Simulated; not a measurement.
# V_F in MgF2 (P4_2/mnm): charge-transition levels and formation energies

Charge states of V_F in MgF2 (P4_2/mnm), set against the band edges. Model: a cell of 72 host atoms with 1 F taken out.

Calculated with an electronic-structure code; place-levels on PBEsol runs: charge-transition levels and formation energies with image-charge correction and potential alignment at the atomic sites; PAW set soft_1.

## 1. The structure

The cell holds 71 atoms: 24 Mg and 47 F. Cell: a = 9.279 Å, b = 9.279 Å, c = 9.191 Å, α = 90.0°, β = 90.0°, γ = 90.0°. It derives from MgF2 (space group P4_2/mnm). Nearest the centre at fractional (0.402, 0.598, 0.500): Mg25 at 1.99 Å, Mg61 at 2.00 Å, Mg67 at 2.00 Å, F47 at 2.58 Å, F70 at 2.82 Å, F64 at 2.82 Å, F9 at 2.82 Å, F15 at 2.82 Å.

The host's dielectric constants go in as inputs: (2.03, 2.03, 2.06) for the electrons alone, (5.73, 5.73, 4.84) with the ions, from a response run on this crystal (DFPT, PBEsol) at that run's own cell.

The cell's shortest repeat is 9.2 Å.

## 2. What was run first

Levels follow from differences of total energies between charge states, each relaxed by itself.

Each atom starts 0.05 Å or so off its site in a random direction: a symmetric start keeps its symmetry, and would miss off-centre moves and Jahn–Teller distortions. Forces are taken at one point at (¼, ¼, ¼). The cell holds 1 electron more than the neutral one, with a uniform background that keeps it neutral on the whole.

The sampling was tested on the host first: at the k-points planned (1x1x1 shifted 0.25 0.25 0.25) its energy lies 0.000 eV an atom from the dense-mesh value, under the bound of 0.02 eV set for this test; that bounds the host's error, not the defect's.

One state's input; the others differ in charge, spin, start and seed, and in occupations where the table says so.

The input, qm1.relax/input.yaml:

```yaml
crystal:
  lattice:
    - [9.27873723, 0.0, 0.0]
    - [0.0, 9.27873723, 0.0]
    - [0.0, 0.0, 9.19092355]
  atoms:
    - { symbol: Mg, position: [0.25, 0.25, 0.16666667] }
    - { symbol: Mg, position: [0.0, 0.0, 0.0] }
[... 4 atom lines left out ...]
    - { symbol: Mg, position: [0.25, 0.25, 0.5] }
[... 1 atom line left out ...]
    - { symbol: F, position: [0.34826869, 0.34826869, 0.33333333] }
[... 2 atom lines left out ...]
    - { symbol: F, position: [0.09826869, 0.40173131, 0.5] }
[... 2 atom lines left out ...]
    - { symbol: F, position: [0.34826869, 0.34826869, 0.66666667] }
[... 3 atom lines left out ...]
    - { symbol: Mg, position: [0.25, 0.75, 0.16666667] }
[... 2 atom lines left out ...]
    - { symbol: F, position: [0.40173131, 0.59826869, 0.16666667] }
[... 2 atom lines left out ...]
    - { symbol: Mg, position: [0.25, 0.75, 0.5] }
[... 1 atom line left out ...]
    - { symbol: F, position: [0.34826869, 0.84826869, 0.33333333] }
    - { symbol: F, position: [0.15173131, 0.65173131, 0.33333333] }
[... 1 atom line left out ...]
    - { symbol: Mg, position: [0.25, 0.75, 0.83333333] }
[... 1 atom line left out ...]
    - { symbol: F, position: [0.34826869, 0.84826869, 0.66666667] }
    - { symbol: F, position: [0.40173131, 0.59826869, 0.83333333] }
    - { symbol: F, position: [0.15173131, 0.65173131, 0.66666667] }
[... 12 atom lines left out ...]
    - { symbol: F, position: [0.59826869, 0.40173131, 0.5] }
[... 12 atom lines left out ...]
    - { symbol: Mg, position: [0.75, 0.75, 0.5] }
    - { symbol: Mg, position: [0.5, 0.5, 0.33333333] }
[... 2 atom lines left out ...]
    - { symbol: F, position: [0.65173131, 0.65173131, 0.33333333] }
    - { symbol: F, position: [0.59826869, 0.90173131, 0.5] }
[... 1 atom line left out ...]
    - { symbol: Mg, position: [0.5, 0.5, 0.66666667] }
[... 2 atom lines left out ...]
    - { symbol: F, position: [0.65173131, 0.65173131, 0.66666667] }
    - { symbol: F, position: [0.59826869, 0.90173131, 0.83333333] }
  host:
    repeats: [2, 2, 3]
    atoms:
      - { symbol: Mg, position: [0.5, 0.5, 0.5] }
      - { symbol: Mg, position: [0.0, 0.0, 0.0] }
      - { symbol: F, position: [0.69653738, 0.69653738, 0.0] }
      - { symbol: F, position: [0.80346262, 0.19653738, 0.5] }
      - { symbol: F, position: [0.30346262, 0.30346262, 0.0] }
      - { symbol: F, position: [0.19653738, 0.80346262, 0.5] }
total_charge: -1
basis:
  ecutwfc: 420
  xc_grid: 2
hamiltonian:
  xc: pbesol
  pseudopotentials: { kind: paw, paw: { folder: soft_1 }, xc_functional: pbe }
kpoints:
  mp_grid: { grid: [1, 1, 1], shift: [0.25, 0.25, 0.25] }
scf:
  occupations: { method: fixed }
  max_iter: 100
output:
  forces: true
  charged_corrections:
    epsilon: [2.03, 2.03, 2.06]
    static_epsilon: [5.73, 5.73, 4.84]
    defect_position: [0.401731, 0.598269, 0.5]
relax:
  f_tol: 0.02
  max_steps: 80
  random_displacement: { amplitude: 0.05, seed: 1043 }
checkpoint:
  write: "../qm1.relax.run"
  compress: false
  write_wavefunctions: true
  write_every: 100000
```

Command:

```
$ dft run input.yaml --threads 4 --pin off --max-ram 7536MiB --backend cpu --events-out ev --progress --plain --runs-dir out
```

Defect states can disperse in a cell of this size, so the energy is taken again at a 2×2×2 shifted mesh, on the relaxed structure.

The run of this state that the levels use, under PBEsol:

The input, qm1.point/input.yaml:

```yaml
crystal:
  checkpoint: "../qm1.relax.run"
  host: checkpoint
total_charge: -1
basis:
  ecutwfc: 420
  xc_grid: 2
hamiltonian:
  xc: pbesol
  pseudopotentials: { kind: paw, paw: { folder: soft_1 }, xc_functional: pbe }
kpoints:
  mp_grid: { grid: [2, 2, 2], shift: [0.5, 0.5, 0.5] }
scf:
  occupations: { method: fermi_dirac, width: 0.01 }
  max_iter: 100
output:
  forces: true
  eigenvalues: true
  charged_corrections:
    epsilon: [2.03, 2.03, 2.06]
    static_epsilon: [5.73, 5.73, 4.84]
    defect_position: [0.401731, 0.598269, 0.5]
  eigenstates: { localisation: true }
  populations: true
  band_densities: [{ bands: [v1, v1] }, { bands: [c1, c1] }]
  write_density: true
  write_potential: true
  volumetric_format: npy
  elf: true
checkpoint:
  read: "../qm1.relax.run"
  write: "../qm1.point.run"
  compress: false
  write_wavefunctions: false
  write_every: 100000
```

Relaxations under PBEsol at one point at (¼, ¼, ¼); times on 4 threads of Arm Neoverse V1, shared host:

```csv
charge,moment (μB),occupations,outcome,steps,largest displacement against the far atoms (Å),time
−1,0,fixed,converged,6,0.28,99 s
0,1,fixed,converged,4,0.02,2.1 min
+1,0,fixed,converged,5,0.25,88 s
```

Single points under PBEsol at a 2×2×2 shifted mesh; times on 4 threads of Arm Neoverse V1, shared host:

```csv
charge,moment (μB),occupations,outcome,time
−1,0,fermi-dirac,converged,1.9 min
0,1,fermi-dirac,converged,3.7 min
+1,0,fermi-dirac,converged,91 s
```

Distances (Å) from the ideal centre to the nearest atoms after relaxation with PBEsol:

```csv
charge,moment (μB),1.,2.,3.,4.,5.,6.
−1,0,Mg 1.71,Mg 1.85,Mg 1.85,F 2.62,F 2.88,F 2.88
0,1,Mg 1.99,Mg 2.01,Mg 2.02,F 2.56,F 2.81,F 2.82
+1,0,Mg 2.24,Mg 2.25,Mg 2.25,F 2.45,F 2.72,F 2.72
```

## 3. Placing the levels, PBEsol

A charged cell interacts with its images and the background, and its potential has another zero than the host's. place-levels removes the first by a point-charge model, screened by the static dielectric constant since the ions have relaxed around the charge, and the second by comparing potentials at atoms far from the defect.

The host is a run of the defect-free crystal in the same cutoffs, grids and k-points, so that basis and sampling errors cancel in part in the differences. Its band edges come from a run of the primitive cell that searches the zone for them. The host is run in a cell of 18 atoms on a matching mesh. Chemical potentials are energies per atom of F (F2 molecule), run with the same functional and cutoff.

The input, levels.point.yaml:

```yaml
host:
  run: host.point.run
  levels_from: { run: edges.point.run }
states: [qm1.point.run, q0_M1.point.run, qp1.point.run]
geometry_from:
  qm1.point.run: qm1.relax.run
  q0_M1.point.run: q0_M1.relax.run
  qp1.point.run: qp1.relax.run
  host.point.run: host.relax.run
chemical_potentials:
  F:
    energy: -797.650638
    dataset: "<sha256 of the dataset>"
epsilon: [2.03, 2.03, 2.06]
static_epsilon: [5.73, 5.73, 4.84]
vertical:
  - { from: qm1.point.run, to: qm1.point_neutral.run }
  - { from: qp1.point.run, to: qp1.point_neutral.run }
```

Command:

```
$ dft place-levels levels.point.yaml -- --threads 4 --pin off --max-ram 7536MiB
```

Numbers of over 12 decimals in the logs are rounded to 6 here.

What it wrote:

```text
[... repeated set-up lines and file paths are left out, and long positions are rounded to six places ...]
(+1/0) 5.297 eV above the valence edge, 1.590 eV under the conduction edge
(0/-1) 6.316 eV above the valence edge, 0.571 eV under the conduction edge
formation energy of charge +1: +1.482 eV with the Fermi level at the valence edge
formation energy of charge 0: +6.779 eV with the Fermi level at the valence edge
formation energy of charge -1: +13.095 eV with the Fermi level at the valence edge
vertical -1 to 0: no energy, since no alignment is typed
  the change from vertical[0].from (qm1.point.run) to vertical[0].to (qm1.point_neutral.run): by its potential at epsilon [2.03, 2.03, 2.06] it stands at 0.399 0.600 0.500, with an rms radius of about 1.9 Å (1.1 1.1 1.1 Å across the planes of the cell's [...]
vertical +1 to 0: no energy, since no alignment is typed
  the change from vertical[1].from (qp1.point.run) to vertical[1].to (qp1.point_neutral.run): by its potential at epsilon [2.03, 2.03, 2.06] it stands at 0.406 0.594 0.500, with an rms radius of about 2.6 Å (1.5 1.5 1.5 Å across the planes of the cell's [...]
  edges by pbesol of host.levels_from (edges.point.run), its mesh sampled to repeats of 27.57 Å (the valence edge +0.099 eV and the conduction edge -0.585 eV from those of the host's own run), gap 6.887 eV; the host is sampled to repeats of 26.12 Å
  the defect's cells are sampled to repeats of 26.12 Å, like sampling
  charge +1: -83633.8441 eV with its correction of +0.291 eV, at epsilon [5.73, 5.73, 4.84], aligned at sites: -0.1155 eV, mean over 39 atomic sites at or beyond 4.60 Å from the defect at [0.4017, 0.5983, 0.5000], with +0.000000 for the charge's moments and [...]
  charge 0: +0.000 eV for its dipole among its images, +0.000 omitted
  charge -1: -83617.8213 eV with its correction of +0.448 eV, at epsilon [5.73, 5.73, 4.84], aligned at sites: -0.0414 eV, mean over 39 atomic sites at or beyond 4.60 Å from the defect at [0.4017, 0.5983, 0.5000], with +0.000000 for the charge's moments and [...]
  of states[2] (qp1.point.run): its displacements don't fall off away from the defect: farther atoms stand 0.047 Å off the host's places. [...]
  of states[1] (q0_M1.point.run): stability_check_not_made
  of states[0] (qm1.point.run): its displacements don't fall off away from the defect: farther atoms stand 0.029 Å off the host's places. [...]
  of vertical[0].from (qm1.point.run): its displacements don't fall off away from the defect: farther atoms stand 0.029 Å off the host's places. [...]
  of vertical[0].to (qm1.point_neutral.run): its displacements don't fall off away from the defect: farther atoms stand 0.029 Å off the host's places. [...]
  of vertical[1].from (qp1.point.run): its displacements don't fall off away from the defect: farther atoms stand 0.047 Å off the host's places. [...]
  of vertical[1].to (qp1.point_neutral.run): its displacements don't fall off away from the defect: farther atoms stand 0.047 Å off the host's places. [...]
```

It took 0.39 s on 4 threads of Arm Neoverse V1, shared host.

Under PBEsol the gap is 6.89 eV, (+1/0) 5.30, (0/−1) 6.32 eV.

Levels between the charges placed, in eV above the valence top:

```csv
,gap (eV),(+1/0),(0/−1)
PBEsol,6.89,5.30,6.32
```

Corrections by state:

```csv
charge,moment (μB),image terms and alignment (eV),band filling (eV),ε used,"over the lowest of its charge, as the program ranks them, band filling apart (eV)"
+1,0.0,0.291,-,"principal values (4.84, 5.73, 5.73)",0.000
0,1.0,0.000,-,-,0.000
−1,0.0,0.448,-,"principal values (4.84, 5.73, 5.73)",0.000
```

The charged structures listed were also run neutral, and place-levels reads from each pair, by the potential or the spins, how wide the charge is by which they differ; that can be the carrier of either run.

```csv
charge,rms radius (Å),spread where it is widest against the cell (Å),wide from (Å),reading
+1,2.6,1.51,1.59,narrow
−1,1.9,1.10,1.59,narrow
```

The neutral runs of these pairs need not share the spin of the lowest neutral state, and very wide values only mean spread over the cell.

From the program's caveats on the states, each cut to its opening words:

- charge +1: its displacements don't fall off away from the defect: farther atoms stand 0.047 Å off the host's places
- charge 0 (1 μB): flagged: stability check not made
- charge −1: its displacements don't fall off away from the defect: farther atoms stand 0.029 Å off the host's places

The host's formation energy from the elements is -3.531 eV per atom; it sets how far the chemical potentials can move.

Limit set by the element alone; other compounds of these elements are not counted. Chemical potentials from the elements' reference states: F 0.00 eV, Mg -10.59 eV. Formation energy by charge state (F-rich; gap 6.89 eV):

```csv
charge,at valence top (eV),at conduction bottom (eV),correction included (eV)
+1,1.48,8.37,0.29
0,6.78,6.78,0.00
−1,13.10,6.21,0.45
```

| Fermi level (eV) | lowest formation energy (eV) |
| --- | --- |
| 0.00 | 1.48 |
| 0.63 | 2.11 |
| 1.25 | 2.73 |
| 1.88 | 3.36 |
| 2.50 | 3.98 |
| 3.13 | 4.61 |
| 3.76 | 5.24 |
| 4.38 | 5.87 |
| 5.01 | 6.49 |
| 5.64 | 6.78 |
| 6.26 | 6.78 |
| 6.89 | 6.21 |

Limit set by the element alone; other compounds of these elements are not counted. Chemical potentials from the elements' reference states: Mg 0.00 eV, F -5.30 eV. Formation energy by charge state (Mg-rich; gap 6.89 eV):

```csv
charge,at valence top (eV),at conduction bottom (eV),correction included (eV)
+1,-3.81,3.07,0.29
0,1.48,1.48,0.00
−1,7.80,0.91,0.45
```

Fermi level (eV), lowest formation energy (eV) and a bar from the least value:
```
     0.00      -3.81 
     0.63      -3.19 ####
     1.25      -2.56 #######
     1.88      -1.94 ###########
     2.50      -1.31 ##############
     3.13      -0.69 ##################
     3.76      -0.05 #####################
     4.38       0.57 #########################
     5.01       1.20 ############################
     5.64       1.48 ##############################
     6.26       1.48 ##############################
     6.89       0.91 ###########################
```

## 4. The same at the relaxations' own k-points

The relaxations' own energies give the levels at their sampling, for comparison.

The input, levels.relax_mesh.yaml:

```yaml
host:
  run: host.relax.run
  levels_from: { run: edges.relax.run }
states: [qm1.relax.run, q0_M1.relax.run, qp1.relax.run]
chemical_potentials:
  F:
    energy: -797.650638
    dataset: "<sha256 of the dataset>"
```

Command:

```
$ dft place-levels levels.relax_mesh.yaml -- --threads 4 --pin off --max-ram 7536MiB
```

What it wrote:

```text
(+1/0) 5.297 eV above the valence edge, 1.591 eV under the conduction edge
(0/-1) 6.315 eV above the valence edge, 0.572 eV under the conduction edge
formation energy of charge +1: +1.482 eV with the Fermi level at the valence edge
formation energy of charge 0: +6.779 eV with the Fermi level at the valence edge
formation energy of charge -1: +13.094 eV with the Fermi level at the valence edge
  edges by pbesol of host.levels_from (edges.relax.run), its mesh sampled to repeats of 27.57 Å (the valence edge +0.099 eV and the conduction edge -0.585 eV from those of the host's own run), gap 6.887 eV; the host is sampled to repeats of 13.06 Å
[... the lines on each state left out ...]
```

Wall time 0.15 s (4 threads).

Levels between neighbouring charges, in eV above the valence top:

```csv
,gap (eV),(+1/0),(0/−1)
"one point at (¼, ¼, ¼)",6.89,5.30,6.32
a 2×2×2 shifted mesh,6.89,5.30,6.32
```

Going from one point at (¼, ¼, ¼) to a 2×2×2 shifted mesh moves the levels that carry no band-filling term by up to 0.00 eV and formation energies against the elements by up to 0.00 eV.

## 5. Placing the levels, r2SCAN

r2SCAN on the same structure is run to see how far the result rests on the functional, though not on the errors that semilocal functionals share; the sampling changes too, to one point at (¼, ¼, ¼), so differences hold both changes.

The input, qm1.r2scan/input.yaml:

```yaml
crystal:
  checkpoint: "../qm1.relax.run"
  host: checkpoint
total_charge: -1
basis:
  ecutwfc: 500
  xc_grid: 2
hamiltonian:
  xc: r2scan
  pseudopotentials: { kind: paw, paw: { folder: soft_1 } }
kpoints:
  mp_grid: { grid: [1, 1, 1], shift: [0.25, 0.25, 0.25] }
scf:
  occupations: { method: fermi_dirac, width: 0.01 }
  max_iter: 100
output:
  forces: true
  eigenvalues: true
  charged_corrections:
    epsilon: [2.03, 2.03, 2.06]
    static_epsilon: [5.73, 5.73, 4.84]
    defect_position: [0.401731, 0.598269, 0.5]
checkpoint:
  write: "../qm1.r2scan.run"
  compress: false
  write_wavefunctions: false
  write_every: 100000
```

It took 44 s on 4 threads; peak memory 2.1 GiB; 2.8 min of CPU time.

The input, levels.r2scan.yaml:

```yaml
host:
  run: host.r2scan.run
states: [qm1.r2scan.run, q0_M1.r2scan.run, qp1.r2scan.run]
geometry_from:
  qm1.r2scan.run: qm1.relax.run
  q0_M1.r2scan.run: q0_M1.relax.run
  qp1.r2scan.run: qp1.relax.run
  host.r2scan.run: host.relax.run
chemical_potentials:
  F:
    energy: -806.862156
    dataset: "<sha256 of the dataset>"
```

Command:

```
$ dft place-levels levels.r2scan.yaml -- --threads 4 --pin off --max-ram 7536MiB
```

What it wrote:

```text
(+1/0) 5.820 eV above the valence edge, 2.164 eV under the conduction edge
(0/-1) 7.124 eV above the valence edge, 0.860 eV under the conduction edge
formation energy of charge +1: +1.459 eV with the Fermi level at the valence edge
formation energy of charge 0: +7.279 eV with the Fermi level at the valence edge
formation energy of charge -1: +14.403 eV with the Fermi level at the valence edge
  edges by r2scan, gap 7.984 eV; the host is sampled to repeats of 13.06 Å
[... the lines on each state left out ...]
```

Wall time 0.21 s (4 threads).

Under r2SCAN the gap is 7.98 eV, (+1/0) 5.82, (0/−1) 7.12 eV.

## 6. A changed set-up

In this try the input is made faulty on purpose, to show what that does.

A choice is tested by changing it alone.

levels.try1.yaml is levels.point.yaml with these lines changed:

```diff
-epsilon: [2.03, 2.03, 2.06]
-static_epsilon: [5.73, 5.73, 4.84]
+epsilon: 1.0001
+static_epsilon: 1.0001
```

Command:

```
$ dft place-levels levels.try1.yaml -- --threads 4 --pin off --max-ram 7536MiB
```

What it wrote:

```text
(+1/0) 4.103 eV above the valence edge, 2.784 eV under the conduction edge
(0/-1) 7.352 eV above the valence edge (+7.507 eV without the band-filling correction), in the conduction band
formation energy of charge +1: +2.676 eV with the Fermi level at the valence edge
formation energy of charge 0: +6.779 eV with the Fermi level at the valence edge
formation energy of charge -1: +14.132 eV with the Fermi level at the valence edge
vertical -1 to 0: no energy, since no alignment is typed
vertical +1 to 0: no energy, since no alignment is typed
[...]
[... the lines on each state left out ...]
```

Run time: 0.36 s. Hardware: 4 threads of Arm Neoverse V1, shared host.

The change: no screening of the image charge.

Levels in eV above the valence top; the changed ones are not the defect's:

```csv
,gap (eV),(+1/0),(0/−1)
changed,6.89,4.10,7.35
as set up,6.89,5.30,6.32
```

The largest shift is 1.19 eV, band-filling terms included.

## 7. Side by side

Levels between neighbouring charges, in eV above each run's own valence top:

```csv
,gap (eV),(+1/0),(0/−1),CPU time a state at this stage (restarts are quicker than cold starts)
"PBEsol, 2×2×2 shifted mesh",6.89,5.30,6.32,9.2 min
"r2SCAN on PBEsol structures, (¼, ¼, ¼)",7.98,5.82,7.12,4.6 min
```

## 8. What came out

```json
{
 "gap of the host": "6.89 eV (PBEsol)",
 "level (plus 1/0)": "5.30 eV above the valence top",
 "level (0/minus 1)": "6.32 eV above the valence top",
 "lowest of the charges placed, just above the valence top (0.02 eV)": "+1",
 "lowest of the charges placed, just below the conduction bottom (0.02 eV)": "−1",
 "lowest formation energy at mid-gap of the charges run, F-rich": "4.93 eV",
 "lowest formation energy at mid-gap of the charges run, Mg-rich": "-0.37 eV"
}
```

In words: Of the charges placed (−1, 0 and +1), the lowest changes at 5.30 eV (+1/0) and 6.32 eV (0/−1) above the valence top, in a gap of 6.89 eV. Charges above +1 and below −1 were not placed, so these runs say nothing of levels that involve them. States placed: +1 at 0 μB; 0 at 1 μB; −1 at 0 μB. Other spin states or structures, where not listed, weren't placed. Going from one point at (¼, ¼, ¼) to a 2×2×2 shifted mesh moves the levels that carry no band-filling term by up to 0.00 eV and formation energies against the elements by up to 0.00 eV. What this leaves open: PBEsol makes the gap too small and tends to spread out bound carriers; where a gas molecule sets a chemical potential or the host's formation energy, its binding is uncorrected.

[Logs are printed without paths, hosts, clocks, repeated set-up lines and the standing remarks that a program may print on its own settings, such as how far it seeks lower states.]

[Hosts, paths, dates, database ids (printed as entryN), source tags and the programs' standing remarks are cut or masked in the printed files.]

[Where a table of states has a column of steps, it counts the stored structures, which are thinned; the runs took as many ionic steps or more.]

[A defect's name tells the site on which it was built; relaxed atoms can leave that site.]

[For some hosts the program warned that the k-mesh of the response run may be too coarse for force constants and the static dielectric constant; such warnings are not shown here.]
